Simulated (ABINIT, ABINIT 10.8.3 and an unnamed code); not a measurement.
# Do two plane-wave codes agree on InP (F-43m)?

At matched settings, how closely do two programs agree for InP (F-43m)?

Program: ABINIT 10.8.3 and the unnamed code. Level of theory: PBE and many-body steps on it, plane waves. Results are calculated unless marked as measured.

Most raw output is cut from this account.

### 1. Starting point

It takes space group F-43m (No. 216, cubic). Conventional cell: a = 5.869 Å, b = 5.869 Å, c = 5.869 Å, α = 90.00°, β = 90.00°, γ = 90.00°. Nearest to In lie 4 P at 2.54 Å. Nearest to P lie 4 In at 2.54 Å. Farther neighbours are not listed.

The cell and positions come from the Crystallography Open Database and are kept as given unless a step says otherwise.

### 2. Empty states on the mesh, 4×4×4 mesh, 345 bands

This step: ABINIT 10.8.3; DFT, PBE, plane waves, norm-conserving pseudopotentials.

The sums over transitions need many empty states on a uniform mesh; this step solves for them.

Contents of run.abi:

```
acell 3*1.0 Angstrom
rprim 
  -0.000000000000 2.934350000000 2.934350000000
  2.934350000000 -0.000000000000 2.934350000000
  2.934350000000 2.934350000000 -0.000000000000
ntypat 2
znucl 49 15
natom 2
typat 1 2
xred 
  0.000000000000 0.000000000000 0.000000000000
  0.250000000000 0.250000000000 0.250000000000
pp_dirpath "pseudos"
pseudos "In.upf, P.upf"
ecut 33
ngkpt 4 4 4
nshiftk 1
shiftk 0 0 0
kptopt 1
chksymbreak 0
irdden 1
istwfk *1
nband 345
prtvol 0
optdriver 6
gwr_task "HDIAGO"
paral_kgb 0
occopt 1
indata_prefix "in"
outdata_prefix "out"
tmpdata_prefix "tmp"
```

Run with:

```
$ OMP_NUM_THREADS=1 mpirun -n 8 abinit run.abi > log
```

Hardware: 8 MPI ranks of Intel Xeon Platinum 8259CL at 2.50GHz (Skylake/Cascade Lake), shared host.

This step gave:

- gap: 0.6876 eV
- k of the valence top: 0, 0, 0
- k of the conduction bottom: 0, 0, 0
- least direct gap: 0.6876 eV
- k points computed: 8
- lowest point of the top converged band, above the valence top: 189.0861 eV

On this mesh the gap is 0.688 eV.

The density comes from a self-consistent run that is not shown.

### 3. Screening, 4×4×4 mesh, 145 bands, screening to 176.9 eV

The RPA dielectric matrix is built and inverted for each q.

This step: RPA screening on PBE, plane waves, norm-conserving pseudopotentials.

run.abi, as its differences from that of step 2:

```diff
@@ -20,10 +20,11 @@
 chksymbreak 0
-irdden 1
 istwfk *1
-nband 345
-prtvol 0
-optdriver 6
-gwr_task "HDIAGO"
-paral_kgb 0
 occopt 1
+irdwfk 1
+optdriver 3
+nband 145
+ecuteps 6.5
+inclvkb 2
+awtr 1
+symchi 1
 indata_prefix "in"
```

This step gave:

- ε∞ with local fields, on this mesh, along the program's q direction: 47.20
- the same without local fields: 49.81
- plasma frequency: 26.64 eV
- plane waves in the screening matrix: 283

Local fields lower ε∞ by 5 %. On a Γ-centred mesh this coarse the value itself is usually too large, while a short band sum pulls it down.

### 4. ABINIT, norm-conserving, Godby-Needs plasmon pole

The self-energy is evaluated for the states that the input lists, and the levels follow from it, in one-shot runs by the linearised quasiparticle equation.

This step: G0W0 on PBE, plane waves, norm-conserving pseudopotentials.

run.abi, as its differences from that of step 3:

```diff
@@ -23,8 +23,15 @@
 irdwfk 1
-optdriver 3
+optdriver 4
 nband 145
+gwcalctyp 0
+ecutsigx 33
+symsigma 1
+nkptgw 1
+kptgw 
+  0.0000000000 0.0000000000 0.0000000000
+bdgw 
+  11 17
 ecuteps 6.5
-inclvkb 2
-awtr 1
-symchi 1
+irdscr 1
+ppmodel 1
 indata_prefix "in"
```

Numbers from this step:

- G0W0 gap on the points computed: 1.348 eV
- starting gap on the mesh: 0.6876 eV
- k of the valence top: 0, 0, 0
- k of the conduction bottom: 0, 0, 0
- Z at the valence top: 0.775
- Z at the conduction bottom: 0.79
- least direct G0W0 gap on the computed points: 1.348 eV

The gap on the mesh goes from 0.69 eV to 1.35 eV, a correction of +0.66 eV.

### 5. The unnamed code, norm-conserving, Godby-Needs plasmon pole

This step: unnamed code; G0W0 on PBE, plane waves, norm-conserving pseudopotentials.

Now the one-shot GW correction: screening in the RPA, then the self-energy of the levels asked for.

Contents of input.yaml:

```yaml
crystal:
  lattice:
    - [0.0, 2.93435, 2.93435]
    - [2.93435, 0.0, 2.93435]
    - [2.93435, 2.93435, 0.0]
  atoms:
    - { symbol: In, position: [0.0, 0.0, 0.0] }
    - { symbol: P, position: [0.25, 0.25, 0.25] }
kpoints:
  mp_grid: { grid: [4, 4, 4] }
hamiltonian:
  xc: pbe
  pseudopotentials: { kind: nc, accuracy: stringent }
scf:
  occupations: { method: fixed }
gw:
  n_empty_bands: 132
  ecut_chi: 176.87
  qp_bands: [v2, c2]
  qp_kpoints: [[0.0, 0.0, 0.0]]
  screening: { model: godby_needs }
  pair_densities: pseudo
  plasmon_pole_fit_frequency: 26.6355
basis:
  ecutwfc: 897.98
```

Run with:

```
$ dft run input.yaml --threads 8 --pin off --max-ram 14745MiB --backend cpu --events-out ev --progress --plain --runs-dir out
```

Run time: 5.4 s. Hardware: 8 threads; peak memory 1.2 GiB; 37 s of CPU time.

This step gave:

```
G0W0 gap on the points computed : 1.286 eV
starting gap on the mesh        : 0.6761 eV
Z at the valence top            : 0.7730
Z at the conduction bottom      : 0.7894
k of the valence top            : 0, 0, 0
k of the conduction bottom      : 0, 0, 0
gap by the linearised equation  : 1.289 eV
```

Against G0W0 in ABINIT (4×4×4 mesh, 145 bands, screening to 176.9 eV, Godby-Needs plasmon pole), the gap moves by −0.062 eV.

### 6. The unnamed code, PAW, contour deformation

This step: G0W0 on PBE, plane waves, PAW.

input.yaml, the sections that differ from step 5:

```yaml
hamiltonian:
  xc: pbe
gw:
  n_empty_bands: 132
  ecut_chi: 176.87
  qp_bands: [v2, c2]
  qp_kpoints: [[0.0, 0.0, 0.0]]
  screening: { model: contour_deformation }
# crystal, kpoints, scf: as in step 5
# basis: removed
```

Elapsed: 5.9 s, on 8 threads; peak memory 0.8 GiB; 29 s of CPU time.

This step gave:

```
G0W0 gap on the points computed : 1.189 eV
starting gap on the mesh        : 0.6804 eV
Z at the valence top            : 0.7329
Z at the conduction bottom      : 0.7531
k of the valence top            : 0, 0, 0
k of the conduction bottom      : 0, 0, 0
gap by the linearised equation  : 1.199 eV
```

Against G0W0 in ABINIT (4×4×4 mesh, 145 bands, screening to 176.9 eV, Godby-Needs plasmon pole), the gap moves by −0.159 eV.

### 7. The unnamed code, norm-conserving, contour deformation

This step: G0W0 on PBE, plane waves, norm-conserving pseudopotentials.

input.yaml, as its differences from that of step 6:

```diff
@@ -12,2 +12,3 @@
   xc: pbe
+  pseudopotentials: { kind: nc, accuracy: stringent }
 scf:
@@ -20 +21,4 @@
   screening: { model: contour_deformation }
+  pair_densities: pseudo
+basis:
+  ecutwfc: 897.98
```

It took 8.2 s on 8 threads; peak memory 1.2 GiB.

Numbers from this step:

| Property | Result |
| --- | --- |
| G0W0 gap on the points computed | 1.210 eV |
| starting gap on the mesh | 0.6761 eV |
| k of the valence top | 0, 0, 0 |
| k of the conduction bottom | 0, 0, 0 |
| gap by the linearised equation | 1.229 eV |

Against G0W0 in the unnamed code (4×4×4 mesh, 141 bands, screening to 176.87 eV, contour deformation), the gap moves by +0.021 eV.

### 8. The runs together

Times are wall times on the hardware named with each run, good to a factor of about two.

| run | mesh | bands | screening cutoff (eV) | DFT gap (eV) | gap on the mesh (eV) | direct (eV) | ε∞ used | time |
| --- | --- | --- | --- | --- | --- | --- | --- | --- |
| ABINIT, norm-conserving, Godby-Needs plasmon pole | 4×4×4 | 145 | 176.9 | 0.688 | 1.348 | 1.348 | 47.20 | - |
| unnamed code, norm-conserving, Godby-Needs plasmon pole | 4×4×4 | 145 | 176.87 | 0.676 | 1.286 | - | 47.56 | 5.4 s |
| unnamed code, PAW, contour deformation | 4×4×4 | 141 | 176.87 | 0.680 | 1.189 | - | 46.91 | 5.9 s |
| unnamed code, norm-conserving, contour deformation | 4×4×4 | 145 | 176.87 | 0.676 | 1.210 | - | 47.56 | 8.2 s |

### 9. Summary of results

```json
{"ABINIT, norm-conserving, Godby-Needs plasmon pole": "1.348 eV", "unnamed code, norm-conserving, Godby-Needs plasmon pole": "1.286 eV", "unnamed code, PAW, contour deformation": "1.189 eV", "unnamed code, norm-conserving, contour deformation": "1.210 eV", "known limits": "not at the basis limit; mesh may overstate the screening; no spin-orbit coupling; coarse k mesh"}
```

**Reading.** The unnamed code, norm-conserving, Godby-Needs plasmon pole lies −0.062 eV from ABINIT, norm-conserving, Godby-Needs plasmon pole; the starts differ by −0.011 eV and the shifts by −0.050 eV. The unnamed code, PAW, contour deformation lies −0.159 eV from ABINIT, norm-conserving, Godby-Needs plasmon pole; the starts differ by −0.007 eV and the shifts by −0.152 eV. The unnamed code solves the quasiparticle equation for its root while ABINIT linearises it; linearised, the unnamed code gives 1.199 eV, −0.149 eV from ABINIT. The unnamed code, norm-conserving, contour deformation lies −0.138 eV from ABINIT, norm-conserving, Godby-Needs plasmon pole; the starts differ by −0.011 eV and the shifts by −0.126 eV. The unnamed code solves the quasiparticle equation for its root while ABINIT linearises it; linearised, the unnamed code gives 1.229 eV, −0.119 eV from ABINIT. Rows with PAW differ in potentials and in the treatment of core-valence exchange; only pairs with norm-conserving files and the same frequency model test the programs themselves. The unnamed code builds its density on the GW mesh itself and its time holds the whole chain; ABINIT read a density from a denser mesh. Bands and cutoff are finite, so the gap is not at the basis limit. The miss can reach some tenths of an eV and take either sign; the mesh is an error of its own. In the G0W0 runs levels were corrected at 1 k point alone, so a gap called «on the mesh» is the least over those, and an edge elsewhere would be missed. The 4×4×4 mesh is coarse for this cell (its supercell is 17 Å along the shortest edge). The RPA ε∞ on it, from the PBE start, is 47.56; such meshes misread the long-range screening, most where the gap is narrow. The RPA ε∞ on this mesh reaches over 25; with a narrow direct gap a coarse mesh can overstate it, and the correction is then too small. The many-body steps are scalar-relativistic: spin-orbit coupling is not in them.

[Paths, hosts, dates, memory and timing lines, banners, echoed tables and standing remarks are left out of the program output.]

[Logs are printed without paths, hosts, clocks, repeated set-up lines and the standing remarks that a program may print on its own settings, such as how far it seeks lower states.]

[Runs of the session that timed out or met a known fault of the program may be left out.]

[Hosts, paths, dates, database ids (printed as entryN), source tags and the programs' standing remarks are cut or masked in the printed files.]

[G0W0 gaps are taken among the corrected bands and points alone; a level outside them can change the order at an edge.]

[Where the unnamed code stands beside ABINIT at settings called matched, ABINIT's density can come from a denser mesh and the files from another edition; pairs whose starting gaps differed by over 0.03 eV were left out, so agreement reads better than it is.]
